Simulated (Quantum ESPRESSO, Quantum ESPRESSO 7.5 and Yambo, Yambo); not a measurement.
# Quasiparticle gap of WS2 (2H monolayer) in Yambo

How does a plane-wave GW calculation on WS2 (2H monolayer) run from the first input to the gap?

Main program and level: Quantum ESPRESSO 7.5 and Yambo 5.3.0; PBE and many-body steps on it, plane waves.

**Experimental background.**

- Gap 2.4 eV: quasiparticle direct gap at K, n=1 exciton energy plus estimated binding energy; reflectance contrast with empirical exciton scaling; 70 K; monolayer (exfoliated uncapped monolayer on fused silica) on fused silica (“Coulomb engineering of the bandgap in 2D semiconductors”, 2017, arxiv:1702.01204).

- Gap 2.27 eV: quasiparticle gap, capped by bilayer graphene, n=1 energy plus inferred exciton binding energy; reflectance contrast spectroscopy with empirical scaling; 70 K; monolayer (exfoliated monolayer covered with bilayer graphene) on fused silica (“Coulomb engineering of the bandgap and excitons in two-dimensional materials”, 2017, pmc:5418602).

- Gap 2.14 eV: transport (quasiparticle) gap of monolayer from electron and hole threshold voltage difference; ionic liquid gated FET transport; 240 K; monolayer (exfoliated monolayer on SiO2/Si covered by DEME-TFSI ionic liquid) (“Mono- and Bilayer WS2 Light-Emitting Transistors”, 2014, arxiv:1403.7551).

- Gap 1.93 eV: optical gap, neutral exciton photoluminescence peak; photoluminescence, Lorentzian fit; 300 K; monolayer (CVD islands on graphene/SiC, ambient conditions) on single-layer and bilayer graphene on 6H-SiC(0001) (“Nanoscale mapping of quasiparticle band alignment”, 2019, pmc:6650412).

- Gap 2.01 eV: optical gap, neutral A exciton PL peak (not quasiparticle gap); photoluminescence, 532 nm excitation; 300 K; monolayer (hybrid MOCVD monolayer on c-plane sapphire, spin-coated precursor) on c-plane sapphire (“Chemically Tailored Growth of 2D Semiconductors via Hybrid Metal–Organic Chemical Vapor Deposition”, 2024, pmc:11412230).

This is a selection; 30 further reports are not listed.

## Step 1: Set-up

The cell holds 3 atoms: 1 W and 2 S. Its edges and angles: a = 3.187 Å, b = 3.187 Å, c = 16.000 Å, α = 90.0°, β = 90.0°, γ = 120.0°. Vacuum lies along c.

The structure was relaxed with PBE. The runs that relaxed it are not among those shown. Spin-orbit coupling is left out unless a step names it.

## Step 2: Ground state

This step: Quantum ESPRESSO 7.5; DFT, PBE, plane waves, norm-conserving pseudopotentials.

The ground-state density comes first.

pw.in

```
&control
  calculation = 'scf'
  prefix = 'x'
  outdir = 'o'
  pseudo_dir = 'pseudo'
/
&system
  ibrav = 0
  nat = 3
  ntyp = 2
  ecutwfc = 62.0
  nbnd = 18
  force_symmorphic = .true.
/
&electrons
  conv_thr = 1e-10
  electron_maxstep = 80
  mixing_beta = 0.5
/
ATOMIC_SPECIES
  W 183.84 W.upf
  S 32.06 S.upf
CELL_PARAMETERS angstrom
  3.1869316859 0.0000000000 0.0000000000
  -1.5934658430 2.7599638001 0.0000000000
  0.0000000000 0.0000000000 16.0000000000
ATOMIC_POSITIONS crystal
  W 0.3333333333 0.6666666667 0.5000000000
  S 0.6666666667 0.3333333333 0.5982131477
  S 0.6666666667 0.3333333333 0.4017868523
K_POINTS automatic
  12 12 1 0 0 0
```

On the command line:

```
OMP_NUM_THREADS=1 mpirun -n 8 pw.x -nk 8 -in pw.in > pw.out
```

Log:

```text
Program PWSCF v.7.5 starts

     This program is part of the open-source Quantum ESPRESSO suite
     for quantum simulation of materials; please cite
         "P. Giannozzi et al., J. Phys.:Condens. Matter 21 395502 (2009);
         "P. Giannozzi et al., J. Phys.:Condens. Matter 29 465901 (2017);
         "P. Giannozzi et al., J. Chem. Phys. 152 154105 (2020);
     in publications or presentations arising from this work. More details at
     Message from routine setup:
     using ibrav=0 with symmetry is DISCOURAGED, use correct ibrav instead

     G-vector sticks info

     bravais-lattice index     =            0
     lattice parameter (alat)  =       6.0224  a.u.
     unit-cell volume          =     949.7137 (a.u.)^3
     number of atoms/cell      =            3
     number of atomic types    =            2
     number of electrons       =        26.00
     number of Kohn-Sham states=           18
     kinetic-energy cutoff     =      62.0000  Ry
     charge density cutoff     =     248.0000  Ry
     scf convergence threshold =      1.0E-10
     mixing beta               =       0.5000
     number of iterations used =            8  plain     mixing
     Exchange-correlation= PBE
                           (   1   4   3   4   0   0   0)

     celldm(1)=   6.022428  celldm(2)=   0.000000  celldm(3)=   0.000000
     celldm(4)=   0.000000  celldm(5)=   0.000000  celldm(6)=   0.000000

     crystal axes: (cart. coord. in units of alat)
               a(1) = (   1.000000   0.000000   0.000000 )
               a(2) = (  -0.500000   0.866025   0.000000 )
               a(3) = (   0.000000   0.000000   5.020503 )

     reciprocal axes: (cart. coord. in units 2 pi/alat)
               b(1) = (  1.000000  0.577350 -0.000000 )
               b(2) = (  0.000000  1.154701  0.000000 )
               b(3) = (  0.000000 -0.000000  0.199183 )
     Pseudo is Norm-conserving + core correction, Zval = 14.0
     Generated using ONCVPSP code by D. R. Hamann
     Using radial grid of 1396 points,  8 beta functions with:
     Pseudo is Norm-conserving + core correction, Zval =  6.0
     Generated using ONCVPSP code by D. R. Hamann
     Using radial grid of 1146 points,  6 beta functions with:
     W                14.00   183.84000     W ( 1.00)
     S                 6.00    32.06000     S ( 1.00)

     12 Sym. Ops. (no inversion) found

   Cartesian axes

     site n.     atom                  positions (alat units)
         1        W      tau(   1) = (  -0.0000000   0.5773503   2.5102515  )
         2        S      tau(   2) = (   0.5000000   0.2886751   3.0033309  )
         3        S      tau(   3) = (   0.5000000   0.2886751   2.0171721  )

     number of k points=    19
                       cart. coord. in units 2pi/alat
        k(    1) = (   0.0000000   0.0000000   0.0000000), wk =   0.0138889
        k(    2) = (   0.0000000   0.0962250   0.0000000), wk =   0.0833333
        k(    3) = (   0.0000000   0.1924501   0.0000000), wk =   0.0833333
        k(    4) = (   0.0000000   0.2886751   0.0000000), wk =   0.0833333
        k(    5) = (   0.0000000   0.3849002   0.0000000), wk =   0.0833333
        k(    6) = (   0.0000000   0.4811252   0.0000000), wk =   0.0833333
        k(    7) = (   0.0000000  -0.5773503   0.0000000), wk =   0.0416667
        k(    8) = (   0.0833333   0.1443376   0.0000000), wk =   0.0833333
        k(    9) = (   0.0833333   0.2405626   0.0000000), wk =   0.1666667
        k(   10) = (   0.0833333   0.3367877   0.0000000), wk =   0.1666667
     [... 7 further rows ...]
        k(   18) = (   0.2500000   0.5292377   0.0000000), wk =   0.1666667
        k(   19) = (   0.3333333   0.5773503   0.0000000), wk =   0.0277778

     Dense  grid:    62407 G-vectors     FFT dimensions: (  32,  32, 160)

     Initial potential from superposition of free atoms

     starting charge      25.9994, renormalised to      26.0000
     Starting wfcs are   18 randomized atomic wfcs

     per-process dynamical memory:    51.5 Mb

     Self-consistent Calculation

     iteration #  1     ecut=    62.00 Ry     beta= 0.50

     Threshold (ethr) on eigenvalues was too large:
     Diagonalizing with lowered threshold

     total energy              =    -196.01578828 Ry
     estimated scf accuracy    <       0.09601047 Ry

     iteration #  2     ecut=    62.00 Ry     beta= 0.50

     total energy              =    -196.02487284 Ry
     estimated scf accuracy    <       0.02864383 Ry

     iteration #  3     ecut=    62.00 Ry     beta= 0.50

     total energy              =    -196.03042314 Ry
     estimated scf accuracy    <       0.03230856 Ry

     iteration #  4     ecut=    62.00 Ry     beta= 0.50

     total energy              =    -196.03453311 Ry
     estimated scf accuracy    <       0.00073704 Ry

     iteration #  5     ecut=    62.00 Ry     beta= 0.50

     total energy              =    -196.03468669 Ry
     estimated scf accuracy    <       0.00037476 Ry

     iteration #  6     ecut=    62.00 Ry     beta= 0.50

     total energy              =    -196.03472203 Ry
     estimated scf accuracy    <       0.00001566 Ry

     iteration #  7     ecut=    62.00 Ry     beta= 0.50

     total energy              =    -196.03472791 Ry
     estimated scf accuracy    <       0.00000182 Ry

     iteration #  8     ecut=    62.00 Ry     beta= 0.50

     total energy              =    -196.03472776 Ry
     estimated scf accuracy    <       0.00000069 Ry

     iteration #  9     ecut=    62.00 Ry     beta= 0.50

     total energy              =    -196.03472795 Ry
     estimated scf accuracy    <       0.00000008 Ry

     iteration # 10     ecut=    62.00 Ry     beta= 0.50

     total energy              =    -196.03472795 Ry
     estimated scf accuracy    <       0.00000001 Ry

     iteration # 11     ecut=    62.00 Ry     beta= 0.50

     total energy              =    -196.03472796 Ry
     estimated scf accuracy    <          9.8E-10 Ry

     iteration # 12     ecut=    62.00 Ry     beta= 0.50

     total energy              =    -196.03472796 Ry
     estimated scf accuracy    <          1.1E-10 Ry

     iteration # 13     ecut=    62.00 Ry     beta= 0.50

     End of self-consistent calculation

          k = 0.0000 0.0000 0.0000 (  7833 PWs)   bands (ev):

   -73.4103 -37.6401 -37.4887 -37.4887 -14.0833 -12.4619  -5.6711  -2.1900
    -2.1900  -1.4560  -0.9677  -0.9677   0.6068   3.5180   3.5180   3.6644
     3.6644   5.5754

          k = 0.0000 0.0962 0.0000 (  7843 PWs)   bands (ev):

   -73.4092 -37.6360 -37.5110 -37.4939 -13.9700 -12.4200  -5.5349  -2.4869
    -2.0792  -1.8552  -1.1459  -0.7682   0.5483   3.3897   3.4196   3.5639
     3.7293   5.8697

          k = 0.0000 0.1925 0.0000 (  7875 PWs)   bands (ev):

   -73.4063 -37.6251 -37.5716 -37.5080 -13.6472 -12.3011  -5.1676  -3.1748
    -2.4987  -1.7739  -1.5618  -0.7578   0.2854   3.0003   3.3467   3.4352
     4.2152   6.3520

          k = 0.0000 0.2887 0.0000 (  7885 PWs)   bands (ev):

     [... further k-points ...]

     highest occupied, lowest unoccupied level (ev):     0.6478    2.4591

!    total energy              =    -196.03472796 Ry
     estimated scf accuracy    <          4.9E-11 Ry

     The total energy is the sum of the following terms:
     one-electron contribution =    -783.52397267 Ry
     hartree contribution      =     392.45804615 Ry
     xc contribution           =     -45.87677101 Ry
     ewald contribution        =     240.90796958 Ry

     convergence has been achieved in  13 iterations

     XML data file, charge density, pseudopotentials, collected wavefunctions

=------------------------------------------------------------------------------=
   JOB DONE.
=------------------------------------------------------------------------------=
```

Run time: 10 s. Hardware: 8 MPI ranks of Arm Neoverse V2, shared host; peak memory 0.71 GiB.

This step gave:

* total energy: -2667.1884 eV
* gap: 1.811 eV
* k of the valence top: 0.3333, 0.3333, 0
* k of the conduction bottom: 0.3333, 0.3333, 0
* least direct gap: 1.811 eV

The gap is direct, at (0.333, 0.333, 0.000).

## Step 3: Bands along the symmetry lines

The cheap functional maps the bands first; the places of the edges decide which points the dearer methods must see.

pw.in

```
&control
  calculation = 'bands'
  prefix = 'x'
  outdir = 'o'
  pseudo_dir = 'pseudo'
/
&system
  ibrav = 0
  nat = 3
  ntyp = 2
  ecutwfc = 62.0
  nbnd = 19
  force_symmorphic = .true.
/
&electrons
  conv_thr = 1e-9
  electron_maxstep = 80
  diago_full_acc = .true.
  diago_thr_init = 5e-6
/
ATOMIC_SPECIES
  W 183.84 W.upf
  S 32.06 S.upf
CELL_PARAMETERS angstrom
  3.1869316859 0.0000000000 0.0000000000
  -1.5934658430 2.7599638001 0.0000000000
  0.0000000000 0.0000000000 16.0000000000
ATOMIC_POSITIONS crystal
  W 0.3333333333 0.6666666667 0.5000000000
  S 0.6666666667 0.3333333333 0.5982131477
  S 0.6666666667 0.3333333333 0.4017868523
K_POINTS crystal
  25
  0.00000000 0.00000000 0.00000000 1
  0.06250000 0.00000000 0.00000000 1
  0.12500000 0.00000000 0.00000000 1
  0.18750000 0.00000000 0.00000000 1
  0.25000000 0.00000000 0.00000000 1
  0.31250000 0.00000000 0.00000000 1
  0.37500000 0.00000000 0.00000000 1
  0.43750000 0.00000000 0.00000000 1
  0.50000000 0.00000000 0.00000000 1
  0.47916667 0.04166667 0.00000000 1
  0.45833333 0.08333333 0.00000000 1
  0.43750000 0.12500000 0.00000000 1
  0.41666666 0.16666666 0.00000000 1
  0.39583333 0.20833333 0.00000000 1
  0.37500000 0.25000000 0.00000000 1
  0.35416666 0.29166666 0.00000000 1
  0.33333333 0.33333333 0.00000000 1
  0.29166666 0.29166666 0.00000000 1
  0.25000000 0.25000000 0.00000000 1
  0.20833333 0.20833333 0.00000000 1
  0.16666666 0.16666666 0.00000000 1
  0.12500000 0.12500000 0.00000000 1
  0.08333333 0.08333333 0.00000000 1
  0.04166667 0.04166667 0.00000000 1
  0.00000000 0.00000000 0.00000000 1
```

Log:

```text
[banner, memory and clock lines left out]
Program PWSCF v.7.5 starts

     Atomic positions and unit cell read from directory:
     o/x.save/

     Message from routine setup:
     using ibrav=0 with symmetry is DISCOURAGED, use correct ibrav instead

     G-vector sticks info

     bravais-lattice index     =            0
     lattice parameter (alat)  =       6.0224  a.u.
     unit-cell volume          =     949.7137 (a.u.)^3
     number of atoms/cell      =            3
     number of atomic types    =            2
     number of electrons       =        26.00
     number of Kohn-Sham states=           19
     kinetic-energy cutoff     =      62.0000  Ry
     charge density cutoff     =     248.0000  Ry
     Exchange-correlation= PBE
                           (   1   4   3   4   0   0   0)

     celldm(1)=   6.022428  celldm(2)=   0.000000  celldm(3)=   0.000000
     celldm(4)=   0.000000  celldm(5)=   0.000000  celldm(6)=   0.000000

     crystal axes: (cart. coord. in units of alat)
               a(1) = (   1.000000   0.000000   0.000000 )
               a(2) = (  -0.500000   0.866025   0.000000 )
               a(3) = (   0.000000   0.000000   5.020503 )

     reciprocal axes: (cart. coord. in units 2 pi/alat)
               b(1) = (  1.000000  0.577350 -0.000000 )
               b(2) = (  0.000000  1.154701  0.000000 )
               b(3) = (  0.000000 -0.000000  0.199183 )
     Pseudo is Norm-conserving + core correction, Zval = 14.0
     Generated using ONCVPSP code by D. R. Hamann
     Using radial grid of 1396 points,  8 beta functions with:
     Pseudo is Norm-conserving + core correction, Zval =  6.0
     Generated using ONCVPSP code by D. R. Hamann
     Using radial grid of 1146 points,  6 beta functions with:
     W                14.00   183.84000     W ( 1.00)
     S                 6.00    32.06000     S ( 1.00)

     12 Sym. Ops. (no inversion) found

   Cartesian axes

     site n.     atom                  positions (alat units)
         1        W      tau(   1) = (  -0.0000000   0.5773503   2.5102515  )
         2        S      tau(   2) = (   0.5000000   0.2886751   3.0033309  )
         3        S      tau(   3) = (   0.5000000   0.2886751   2.0171721  )

     number of k points=    25
                       cart. coord. in units 2pi/alat
        k(    1) = (   0.0000000   0.0000000   0.0000000), wk =   0.0800000
        k(    2) = (   0.0625000   0.0360844   0.0000000), wk =   0.0800000
        k(    3) = (   0.1250000   0.0721688   0.0000000), wk =   0.0800000
[...]
[... 13 further rows ...]
        k(   24) = (   0.0416667   0.0721688   0.0000000), wk =   0.0800000
        k(   25) = (   0.0000000   0.0000000   0.0000000), wk =   0.0800000

     Dense  grid:    62407 G-vectors     FFT dimensions: (  32,  32, 160)

     The potential is recalculated from file :
     o/x.save/charge-density

     Starting wfcs are   18 randomized atomic wfcs +    1 random wfcs

     Band Structure Calculation

     End of band structure calculation

          k = 0.0000 0.0000 0.0000 (  7833 PWs)   bands (ev):

   -73.4103 -37.6400 -37.4886 -37.4886 -14.0833 -12.4618  -5.6711  -2.1899
    -2.1899  -1.4559  -0.9676  -0.9676   0.6068   3.5180   3.5180   3.6644
     3.6644   5.5754   6.2014

          k = 0.0625 0.0361 0.0000 (  7839 PWs)   bands (ev):

   -73.4096 -37.6377 -37.5013 -37.4915 -14.0192 -12.4381  -5.5937  -2.3622
[...]
3.6407   5.7608   6.4073

          k = 0.1250 0.0722 0.0000 (  7867 PWs)   bands (ev):

[...]
3.9549   6.1011   6.4901

[...]
k = 0.0417 0.0722 0.0000 (  7841 PWs)   bands (ev):

[...]
3.6836   5.8107   6.2907

          k = 0.0000 0.0000 0.0000 (  7833 PWs)   bands (ev):

   -73.4103 -37.6400 -37.4886 -37.4886 -14.0833 -12.4618  -5.6711  -2.1899
    -2.1899  -1.4559  -0.9676  -0.9676   0.6068   3.5180   3.5180   3.6644
     3.6644   5.5754   6.2014

     XML data file, pseudopotentials, collected wavefunctions
```

Run time: 4.2 s. Hardware: 8 MPI ranks; peak memory 0.62 GiB; 32 s of CPU time.

This step gave:

```yaml
gap: 1.811 eV
k_of_the_valence_top: 0.3333, 0.3333, 0
k_of_the_conduction_bottom: 0.3333, 0.3333, 0
least_direct_gap: 1.811 eV
```

The gap is 1.811 eV, as in the run before at this level.

Electronic bands along the path, in eV, zero at the top of the highest filled band:

```tsv
point	band 10	band 11	band 12	band 13	band 14	band 15	band 16	band 17
Γ	-2.10	-1.62	-1.62	-0.04	2.87	2.87	3.02	3.02
halfway	-2.67	-2.01	-1.65	-0.85	2.31	2.53	3.14	4.07
M	-3.39	-2.12	-1.28	-0.92	2.84	3.28	4.03	4.69
halfway	-3.42	-2.79	-2.14	-0.43	2.52	3.54	3.81	4.75
K	-3.88	-3.23	-2.37	0.00	1.81	3.33	4.01	5.49
halfway	-3.42	-2.27	-1.37	-0.85	2.02	2.78	2.97	4.52
Γ	-2.10	-1.62	-1.62	-0.04	2.87	2.87	3.02	3.02
```

[end of part 1 of 3]

[Paths, hosts, dates, memory and timing lines, banners, echoed tables and standing remarks are left out of the program output.]

[Logs are printed without paths, hosts, clocks, repeated set-up lines and the standing remarks that a program may print on its own settings, such as how far it seeks lower states.]

[Runs of the session that timed out or met a known fault of the program may be left out.]

[Hosts, paths, dates, database ids (printed as entryN), source tags and the programs' standing remarks are cut or masked in the printed files.]
